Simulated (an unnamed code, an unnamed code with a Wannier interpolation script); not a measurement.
# G0W0 band structure of MgF2 (Sellaite)

Aim: the G0W0 bands of MgF2 (Sellaite) along the symmetry lines, with the gap off the mesh.

Method: PBE, Wannier functions and G0W0, plane waves, PAW, in the unnamed code.

### 1. Starting point

Symmetry: P4_2/mnm, No. 136, tetragonal system. Conventional cell: a = 4.625 Å, b = 4.625 Å, c = 3.052 Å, α = 90.00°, β = 90.00°, γ = 90.00°. Nearest to Mg lie 6 F at 1.98 to 2.00 Å. Nearest to F lie 3 Mg at 1.98 to 2.00 Å. Farther neighbours and most contacts between anions are not listed.

The cell and positions come from the Crystallography Open Database and are kept as given unless a step says otherwise. The default PAW set here is soft_2. Its files were made with PBE.

### 2. PBE bands

The cheap functional maps the bands first; the places of the edges decide which points the dearer methods must see.

This step: DFT, PBE, plane waves, PAW.

input.yaml

```yaml
crystal:
  lattice:
    - [4.625, 0.0, 0.0]
    - [0.0, 4.625, 0.0]
    - [0.0, 0.0, 3.052]
  atoms:
    - { symbol: Mg, position: [0.0, 0.0, 0.0] }
    - { symbol: Mg, position: [0.5, 0.5, 0.5] }
    - { symbol: F, position: [0.303, 0.303, 0.0] }
    - { symbol: F, position: [0.197, 0.803, 0.5] }
    - { symbol: F, position: [0.697, 0.697, 0.0] }
    - { symbol: F, position: [0.803, 0.197, 0.5] }
kpoints:
  mp_grid: { grid: [4, 4, 6] }
  band_path:
    path:
      - [[0.0, 0.0, 0.0], [0.0, 0.5, 0.0], [0.5, 0.5, 0.0], [0.0, 0.0, 0.0], [0.0, 0.0, 0.5], [0.0, 0.5, 0.5], [0.5, 0.5, 0.5], [0.0, 0.0, 0.5]]
      - [[0.0, 0.5, 0.0], [0.0, 0.5, 0.5]]
      - [[0.5, 0.5, 0.0], [0.5, 0.5, 0.5]]
    npoints: 10
hamiltonian:
  xc: pbe
scf:
  occupations: { method: fermi_dirac, width: 0.02 }
  n_extra_bands: 34
output:
  eigenvalues: true
  fatbands: true
  write_density: true
  write_potential: true
  elf: true
  volumetric_format: npy
```

Run with:

```bash
$ dft run input.yaml --threads 3 --pin off --max-ram 92160MiB --backend cuda --events-out ev --progress --plain --runs-dir out --devices 1 --max-vram 13GiB
```

Numbers of over 12 decimals in the logs are rounded to 6 here.

The log of the run:

```text
scf.n_extra_bands = 34 over 24 filled bands (N_el = 48.0): the run solves 58 bands
GPUs: using 1 of 1 available (devices: 1).
Engine: dft, x86_64-unknown-linux-gnu
Pseudopotentials: kind: paw
Pseudopotential: Mg, paw, valence charge 10, recommended cutoff 420 eV (normal), Mg.paw
Pseudopotential: F, paw, valence charge 7, recommended cutoff 420 eV (normal), F.paw
Functional definition: PBE
  parameter kappa = 0.804
  parameter beta = 0.066725
  exchange = pbe_x(kappa = kappa, mu = beta*pi^2/3)
  correlation = pbe_c(beta = beta)
device memory: the entry about to start is reckoned to put 1.6 GiB on a device that reports 64.2 GiB free (of which the cap on the GPU budget leaves the run 13.0 GiB)
GPU FFT provider: cuFFT
GPU libraries: cuBLAS 13.8.2, cuFFT 12.4.0, cuSOLVER 12.3.4
Crystal: 6 atoms, lattice volume = 65.284 Å³
Basis set: ecut = 420 eV, 1259 PW (Γ)
Bands: 58, of which v1, the nominal top of the filled ones, is band 24 counted from 1 (23 counted from 0)
Symmetry: 16 space group operations
Space group: P42/mnm (ITA 136), of the structure as read, at distance tolerance 4.0e-5 Å
k-points: 24 of 96
Non-local potential: Mg, projectors of the file, l = 0: 3, l = 1: 2, l = 2: 1
Non-local potential: F, projectors of the file, l = 0: 2, l = 1: 2, l = 2: 1
PAW form: soft (Blöchl's): semilocal exchange-correlation on the pseudo side does not see the compensation charge
PAW one-centre angular grid: Mg, 110 points (default); XC on 64 Gauss nodes
PAW one-centre angular grid: F, 110 points (default); XC on 64 Gauss nodes
Initial density: superposition of atomic densities (neutral atoms: chi_scale 0, normalization atom), corrected by the library's trained network
Initial wavefunctions: pseudopotential atomic-orbital guess
GPU buffer pool allocated for 24576 grid points (all kernels)
GPU transforms: local potential and band sums: pruned to the plane-wave sphere, on 32×32×24
Functional: x = pbe(κ = 0.804, μ = 0.219515), c = pbe(β = 0.066725)
SCF iter   1: F=—  HF=-7091.069765 eV  |F-HF|=—  |Δ(HF+E_count)|=         —  Δρ=6.89e-4  dr2=1.77e-4  ethr=1.77e-3  ⟨swp⟩=5.8  Hψ=6506  notcnv=0  defer=352
preconditioner: auto → Resta (q_TF=auto, 2.592 Å⁻¹)  ε∞=1.7  [insulator: Δε(μ)=7.128 eV  Ē_g=31.189 eV  σ=0.020 eV  W_gap=1.00  n_scr=18 (ndim 8)  ℏωp=26.0 eV  f_vac=0.092  D(μ)=0.00/eV (n_scr^D=0)  ε∞_Penn≈1.7]
SCF iter   2: F=—  HF=-7091.069915 eV  |F-HF|=—  |Δ(HF+E_count)|=   1.51e-4  Δρ=3.84e-4  dr2=6.55e-5  ethr=3.68e-7  ⟨swp⟩=2.2  Hψ=2224  notcnv=0  defer=595
SCF iter   3: F=—  HF=-7091.070336 eV  |F-HF|=—  |Δ(HF+E_count)|=   4.21e-4  Δρ=1.93e-4  dr2=1.41e-5  ethr=1.37e-7  ⟨swp⟩=2.0  Hψ=1248  notcnv=0  defer=595
SCF iter   4: F=—  HF=-7091.070335 eV  |F-HF|=—  |Δ(HF+E_count)|=   1.73e-6  Δρ=4.43e-5  dr2=5.67e-7  ethr=2.94e-8  ⟨swp⟩=2.2  Hψ=1057  notcnv=0  defer=595
SCF iter   5: F=—  HF=-7091.070335 eV  |F-HF|=—  |Δ(HF+E_count)|=   1.33e-7  Δρ=2.46e-5  dr2=1.97e-7  ethr=1.18e-9  ⟨swp⟩=2.0  Hψ=1244  notcnv=0  defer=595
SCF iter   6: F=-7091.070335 eV  HF=-7091.070335 eV  |F-HF|=6.09e-9  |Δ(HF+E_count)|=   1.57e-7  Δρ=5.51e-6  dr2=8.10e-9  ethr=2.08e-10  ⟨swp⟩=11.4  Hψ=8284  notcnv=0
SCF 1 converged in 6 iterations: F = -7091.070335 eV  dr2 = 8.10e-9
[...]
device memory: the entry about to start is reckoned to put 1.7 GiB on a device that reports 65.8 GiB free (of which the cap on the GPU budget leaves the run 13.0 GiB)
NSCF: frozen V_eff on 93 k-points
SCF converged after 6 iterations
Free energy (F): -7091.070335 eV
Harris-Foulkes:  -7091.070335 eV  (|F-HF|=6.09e-9)
Internal energy: -7091.070335 eV  (E = F + TS)
E sigma→0 (E₀):  -7091.070335 eV
Fermi energy:    6.006945 eV
--- Per-component energies (eV) ---
  E_band       = -818.074029
  E_kinetic    = 987.641023
  E_local      = -5308.387848  (includes V_loc(G=0)·N_el)
  E_nonlocal   = 483.940355
  E_hartree    = 1914.120863
  E_xc         = -380.941411
  E_vxc        = -488.810499  (∫ρ·V_xc dr)
  E_paw        = -1387.886842  (= ΣΔE_a)
  E_vpaw       = -320.712411  (= ΣTr[D̂ρ^β])
  E_aug_tail   = 0.008348  (compensation charges beyond the density's cutoff)
  E_ewald      = -3399.564823
  E_smearing   = -0.000000  (= −TS)
  E_closure    = 0.000000  (closes the sum)
  Σ components = -7091.070335   (vs F -7091.070335, Δ=0.00e0)
--- Band table (eV; the first three rows and the last of 24) ---
  k-point 0: bands = [... 20 lower, 1.7170, 2.1202, 2.1202, 2.4396, 9.5742, 14.7310, 14.7310, 16.2111, ... 30 higher]
  k-point 1: bands = [... 20 lower, 1.2334, 2.0290, 2.0290, 2.3048, 10.3702, 15.3341, 15.3341, 16.5084, ... 30 higher]
  k-point 2: bands = [... 20 lower, 0.8512, 1.7869, 1.7869, 1.9039, 12.1960, 16.0854, 16.6421, 16.6421, ... 30 higher]
  k-point 23: bands = [... 20 lower, 1.8323, 1.8323, 1.9617, 1.9617, 15.7851, 15.7851, 15.7921, 15.7921, ... 30 higher]
```

It took 11 s on 1 × NVIDIA H100 80GB HBM3 (shared by 6 runs) with 3 threads of AMD EPYC 7R13 (Zen 3), shared host; peak memory 0.91 GiB.

This step gave:

* filled bands: 24
* gap: 7.135 eV
* valence top at: Γ
* conduction bottom at: Γ
* least direct gap: 7.135 eV

The gap is direct, at Γ.

ELF in the ab plane at fractional z = 0.000, with atoms of Mg and F within 0.2 Å of it. It is the smooth field of the valence electrons, not physical close to the nuclei.

Ten even steps from '_' (0.01) to '@' (0.80), each cell a mean:
```
====..__________::----__::==
--::__________--##%%%%++..::
____________..**@@@@@@@@++__
____________::%%@@####@@%%--
____________::##@@%%##@@%%--
________..____==%%@@@@@@##::
____::++++==....==##%%**--__
__--##@@@@@@**..__::::..____
__++@@@@%%@@@@==____________
..**@@@@**%%@@++..__________
__--@@@@@@@@@@++____________
::..==@@@@@@##::__________..
==--..--**++--__________::==
::==::__..______________--==
```
Columns run along a (4.6 Å), rows up along b (4.6 Å). Atoms in or near the plane, at fractional coordinates: Mg at (0.00, 0.00), F at (0.30, 0.30), F at (0.70, 0.70).

Valence density in the ab plane at fractional z = 0.000, with atoms of Mg and F within 0.2 Å of it. It is the smooth field of the valence electrons, not physical close to the nuclei.

Values in e/Å³, 14 rows by 14 columns, each cell a mean:
```
16  6  0  0  0  0  0  0  0  0  0  0  2 10
 3  1  0  0  0  0  0  0  0  1  1  0  0  2
 0  0  0  0  0  0  0  0  1  3  4  2  0  0
 0  0  0  0  0  0  0  1  3 10 10  4  1  0
 0  0  0  0  0  0  0  1  3  9 10  3  1  0
 0  0  0  0  0  0  0  0  1  3  3  1  0  0
 0  0  0  0  0  0  0  0  0  1  1  0  0  0
 0  0  0  1  2  1  0  0  0  0  0  0  0  0
 0  0  1  5  8  5  1  0  0  0  0  0  0  0
 0  0  2  7 12  8  2  0  0  0  0  0  0  0
 0  0  1  4  7  5  1  0  0  0  0  0  0  0
 1  0  0  1  2  1  0  0  0  0  0  0  0  0
 9  3  0  0  0  0  0  0  0  0  0  0  1  6
26  9  1  0  0  0  0  0  0  0  0  0  3 16
```
Columns run along a (4.6 Å), rows up along b (4.6 Å). Atoms in or near the plane, at fractional coordinates: Mg at (0.00, 0.00), F at (0.30, 0.30), F at (0.70, 0.70).

### 3. Wannier functions (F:2p Mg:3s) on 8×8×12

Localised functions give a small Hamiltonian that interpolates between mesh points at no cost.

This step: maximally localised Wannier functions, PBE, plane waves, PAW.

input.yaml, the sections that differ from step 2:

```yaml
kpoints:
  mp_grid: { grid: [4, 4, 6] }
scf:
  occupations: { method: fixed }
  n_extra_bands: 34
output:
  wannier:
    kmesh: [8, 8, 12]
    projections: [{ species: F, l: p, shell: 2 }, { species: Mg, l: s, shell: 3 }]
    minimise: true
    write_hr: true
    seedname: w
    conv_tol: 1.0e-07
    max_iter: 4000
    disentanglement:
      window: [-1.77, 18.93]
      frozen_window: [-1.77, 11.97]
      conv_tol: 1.0e-08
# crystal, hamiltonian: as in step 2
```

The log of the run:

```text
[...]
GPUs: using 1 of 1 available (devices: 1).
[...]
GPU FFT provider: cuFFT
GPU libraries: cuBLAS 13.8.2, cuFFT 12.4.0, cuSOLVER 12.3.4
Crystal: 6 atoms, lattice volume = 65.284 Å³
Basis set: ecut = 420 eV, 1259 PW (Γ)
Bands: 58, of which v1, the nominal top of the filled ones, is band 24 counted from 1 (23 counted from 0)
Symmetry: 16 space group operations
[...]
k-points: 24 of 96
[...]
GPU buffer pool allocated for 24576 grid points (all kernels)
[...]
SCF iter   1: F=—  HF=-7091.069788 eV  |F-HF|=—  |Δ(HF+E_count)|=         —  Δρ=6.78e-4  dr2=1.76e-4  ethr=1.77e-3  ⟨swp⟩=4.0  Hψ=4949  notcnv=0  defer=743
[...]
SCF iter   6: F=-7091.070335 eV  HF=-7091.070335 eV  |F-HF|=2.08e-10  |Δ(HF+E_count)|=   1.75e-7  Δρ=4.19e-6  dr2=5.57e-9  ethr=1.48e-10  ⟨swp⟩=10.7  Hψ=9805  notcnv=0
SCF 1 converged in 6 iterations: F = -7091.070335 eV  dr2 = 5.57e-9
[...]
NSCF: frozen V_eff on 24 k-points, pencils in batches of 32, up to order 232
the band table was solved once the SCF had ended and its energy, with any forces and stress, was formed, with the checks that follow a solve (5109 applications of the Hamiltonian). They found nothing against the state; the energy, forces and stress were not computed again (output.eigenvalues in the input reference)
[...]
NSCF: frozen V_eff on 109 k-points
the Wannier pass solved 109 of the 768 points of its mesh, and has the states at the others by symmetry: states obtained by the crystal's operations at points that were solved too leave a residual of 2.37e-13 eV (read by the count's bands and the next), within 6.67e-6 eV
SCF converged after 6 iterations
Free energy (F): -7091.070335 eV
[...]
Internal energy: -7091.070335 eV  (E = F + TS)
E sigma→0 (E₀):  -7091.070335 eV
Fermi energy:    2.439567 eV
[...]
--- Band table (eV; the first three rows and the last of 24) ---
  k-point 0: bands = [... 20 lower, 1.7170, 2.1202, 2.1202, 2.4396, 9.5742, 14.7310, 14.7310, 16.2111, ... 30 higher]
  k-point 1: bands = [... 20 lower, 1.2334, 2.0290, 2.0290, 2.3048, 10.3702, 15.3341, 15.3341, 16.5084, ... 30 higher]
  k-point 2: bands = [... 20 lower, 0.8512, 1.7869, 1.7869, 1.9039, 12.1960, 16.0854, 16.6421, 16.6421, ... 30 higher]
  k-point 23: bands = [... 20 lower, 1.8323, 1.8323, 1.9617, 1.9617, 15.7851, 15.7851, 15.7921, 15.7921, ... 30 higher]
Wannier search: line search 1 of at most 4000: gauge-dependent spread (as the search counts it) 0.6871655 Å², largest recent change 1.3e-1 Å² and fall left 3.6e-5 Å² against conv_tol 1.0e-7 Å², 0 stops escaped
```

It took 15 s on 1 × NVIDIA H100 80GB HBM3 (shared by 6 runs) with 3 threads; peak memory 1.2 GiB.

Numbers from this step:

```yaml
gauge_invariant_spread: 14.57 Å²
diagonal_spread: 3.55e-4 Å²
off_diagonal_spread: 0.6862 Å²
total_spread: 15.25 Å²
least_projectability: -1.15e-16
localisation_steps: 8
disentanglement_steps: 63
r_m_s_interpolation_error: 0.001884 eV
r_m_s_error_near_the_gap: 0.002320 eV
```

Near the gap the model misses directly solved bands by 2.3 meV r.m.s. and by 45 meV at most in the window tested. This tests the starting bands, not the corrections carried with them.

Wannier functions, by row:

| function | x (Å) | y (Å) | z (Å) | spread (Å²) | nearest atom | distance (Å) |
| --- | --- | --- | --- | --- | --- | --- |
| 1 | 1.413 | 1.413 | 0 | 0.569 | F3 | 0.016 |
| 2 | 1.366 | 1.41 | 0 | 0.598 | F3 | 0.037 |
| 3 | 1.41 | 1.366 | 0 | 0.598 | F3 | 0.037 |
| 4 | 0.9 | 3.725 | 1.526 | 0.569 | F4 | 0.016 |
| 5 | 0.947 | 3.722 | 1.526 | 0.598 | F4 | 0.037 |
| 6 | 0.903 | 3.678 | 1.526 | 0.598 | F4 | 0.037 |
| 7 | 3.212 | 3.212 | 0 | 0.569 | F5 | 0.016 |
| 8 | 3.259 | 3.215 | 0 | 0.598 | F5 | 0.037 |
| 9 | 3.215 | 3.259 | 0 | 0.598 | F5 | 0.037 |
| 10 | 3.725 | 0.9 | 1.526 | 0.569 | F6 | 0.016 |
| 11 | 3.678 | 0.903 | 1.526 | 0.598 | F6 | 0.037 |
| 12 | 3.722 | 0.947 | 1.526 | 0.598 | F6 | 0.037 |
| 13 | 0 | 0 | 1.526 | 4.094 | F6 | 1.289 |
| 14 | 2.312 | 2.313 | 0 | 4.094 | F5 | 1.289 |

Frozen up to 9.53 eV; above it the model need not follow the bands. The electronic bands at the labelled points (eV, zero at the valence-band top):

```
    point  band 21  band 22  band 23  band 24  band 25  band 26
        Γ    -0.72    -0.32    -0.32     0.00     7.13    15.84
  halfway    -0.82    -0.80    -0.36    -0.15     7.88    12.82
        X    -0.97    -0.97    -0.38    -0.38     9.54     9.54
  halfway    -1.06    -1.06    -0.51    -0.51    10.21    10.21
        M    -0.94    -0.94    -0.77    -0.77    11.25    11.25
  halfway    -1.06    -0.88    -0.49    -0.27     8.52    11.89
        Γ    -0.72    -0.32    -0.32     0.00     7.13    15.84
  halfway    -1.60    -0.52    -0.52    -0.30     8.77    15.34
        Z    -1.15    -1.15    -0.85    -0.85    12.18    12.18
  halfway    -0.94    -0.94    -0.76    -0.76    12.50    12.50
        R    -0.73    -0.73    -0.66    -0.66    12.78    12.78
  halfway    -0.71    -0.71    -0.57    -0.57    13.22    13.22
        A    -0.61    -0.61    -0.48    -0.48    13.89    13.89
  halfway    -0.87    -0.76    -0.70    -0.69    12.69    12.86
        Z    -1.15    -1.15    -0.85    -0.85    12.18    12.18
jump to X    -0.97    -0.97    -0.38    -0.38     9.54     9.54
  halfway    -0.92    -0.92    -0.47    -0.47    11.01    11.01
        R    -0.73    -0.73    -0.66    -0.66    12.78    12.78
jump to M    -0.94    -0.94    -0.77    -0.77    11.25    11.25
  halfway    -0.69    -0.69    -0.62    -0.62    12.28    12.28
        A    -0.61    -0.61    -0.48    -0.48    13.89    13.89
```

The same for Kohn-Sham, solved directly:

```csv
point,band 21,band 22,band 23,band 24,band 25,band 26
Γ,-0.72,-0.32,-0.32,0.00,7.13,12.29
X,-0.97,-0.97,-0.38,-0.38,9.54,9.54
M,-0.94,-0.94,-0.77,-0.77,11.25,11.25
Γ,-0.72,-0.32,-0.32,0.00,7.13,12.29
Z,-1.15,-1.15,-0.85,-0.85,11.87,11.87
R,-0.73,-0.73,-0.66,-0.66,12.78,12.78
A,-0.61,-0.61,-0.48,-0.48,13.35,13.35
Z,-1.15,-1.15,-0.85,-0.85,11.87,11.87
X,-0.97,-0.97,-0.38,-0.38,9.54,9.54
R,-0.73,-0.73,-0.66,-0.66,12.78,12.78
M,-0.94,-0.94,-0.77,-0.77,11.25,11.25
A,-0.61,-0.61,-0.48,-0.48,13.35,13.35
```

[end of part 1 of 2]

[Paths, hosts, dates, memory and timing lines, banners, echoed tables and standing remarks are left out of the program output.]

[Logs are printed without paths, hosts, clocks, repeated set-up lines and the standing remarks that a program may print on its own settings, such as how far it seeks lower states.]

[Runs of the session that timed out or met a known fault of the program may be left out.]

[Hosts, paths, dates, database ids (printed as entryN), source tags and the programs' standing remarks are cut or masked in the printed files.]
